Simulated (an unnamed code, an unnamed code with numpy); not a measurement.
# GaAs: Seebeck coefficient, 300 K against p-type doping, fitted and tested on a withheld row

System: GaAs, 1 Ga and 1 As in the cell, space group F-43m. Cell as run: a = 3.962, b = 3.962, c = 3.962 Å, angles 60.0, 60.0, 60.0°, 2 atoms. From the study “GaAs: band edges, effective masses and transport”.

Method: DFT LDA, scalar-relativistic, plane waves, PAW (unnamed code). Settings shared by all rows: cutoff 420 eV. The valence top is 3-fold degenerate, so holes have several branches whose masses depend on direction. Spin–orbit coupling, left out here, would split a branch off, which lowers the hole density of states and the p-type Seebeck coefficient. At 300 K and 1e18 cm⁻³ the holes give a Lorenz number of 2.27e-8 V²/K², against 1.86e-8 for one parabolic band: non-parabolic or further bands raise it, and so does an edge that the interpolation resolves poorly, so the value is rough. Semilocal functionals usually give gaps that are too small, and light masses that are too light along with them. Spin–orbit coupling is left out, which can shift and split bands of the heavier elements.

Boltzmann transport in rigid bands with a constant relaxation time, without phonon drag. Mean of the diagonal.

Results; the value marked ? is withheld:

```
p-type doping (cm⁻³)  Seebeck coefficient, 300 K (μV/K)
            1.000e17                              728.4
            1.000e18                              530.4
            3.000e18                              436.4
            1.000e19                                  ?
            3.000e19                              248.2
            1.000e20                              162.9
            3.000e20                               84.5
            1.000e21                               34.5
```

**Question.** Choose a law, fit it, and give the withheld Seebeck coefficient, 300 K (p-type doping = 1.000e19 cm⁻³).

**Law.** For a non-degenerate semiconductor the Seebeck coefficient moves by (k/e) ln 10 = 198 μV/K for each decade of carriers, a straight line in log10 n. Only rows with |S| over 200 μV/K (a picked bound, near the onset of degeneracy) and past any maximum of |S| are used. In symbols, S = c0 + c1 log10 n, with Seebeck coefficient, 300 K in μV/K.

**Fit.** Least squares on 4 rows: the means are 18.2385 for log10 n and 485.85 for the value; the sums about the means are Sxx = 3.18153 and Sxy = -617.147. So c1 = Sxy/Sxx = -193.978 and c0 = 485.85 − c1 × 18.2385 = 4023.72.

```
p-type doping (cm⁻³)  log10 n  computed     fit  computed − fit
            1.000e17       17     728.4  726.09            2.31
            1.000e18       18     530.4  532.12           -1.72
            3.000e18   18.477     436.4  439.59           -3.19
            3.000e19   19.477     248.2  245.61            2.59
```

The slope is -194 μV/K a decade, 98 % of the non-degenerate 198.

**Prediction.** At p-type doping = 1.000e19 cm⁻³, log10 n = 19, so the law predicts 338.14 μV/K. The computed value is 335.3 μV/K, 2.84 below the prediction (0.8 % of it). The row lies between fitted rows, so this is an interpolation. The miss is about equal to the rms residual of the fit, 2.51.

Wall times in the study that this comes from, which may hold more runs than are used here (unnamed code, LDA, GaAs, 2 atoms, cutoff 420 eV), all on 1 × NVIDIA GB200 with 16 threads of Arm Neoverse V2, shared host:

| run | k-mesh | dense mesh | runs | wall time |
| --- | --- | --- | --- | --- |
| SCF | 6×6×6 | – | 1 | 2.5 s |
| cell relaxation | 12×12×12 | – | 2 | 2.8 to 3.1 s each |
| SCF, dense-mesh levels and bands, from a saved state | 12×12×12 | 16×16×16 | 1 | 2.5 s |
| SCF and states at listed k-points, from a saved state | 12×12×12 | – | 3 | 1.6 to 2.3 s each |

[Launcher and loader lines and one remark on files are left out of these logs.]

[Logs are printed without paths, hosts, clocks, repeated set-up lines and the standing remarks that a program may print on its own settings, such as how far it seeks lower states.]

[Hosts, paths, dates, database ids (printed as entryN), source tags and the programs' standing remarks are cut or masked in the printed files.]
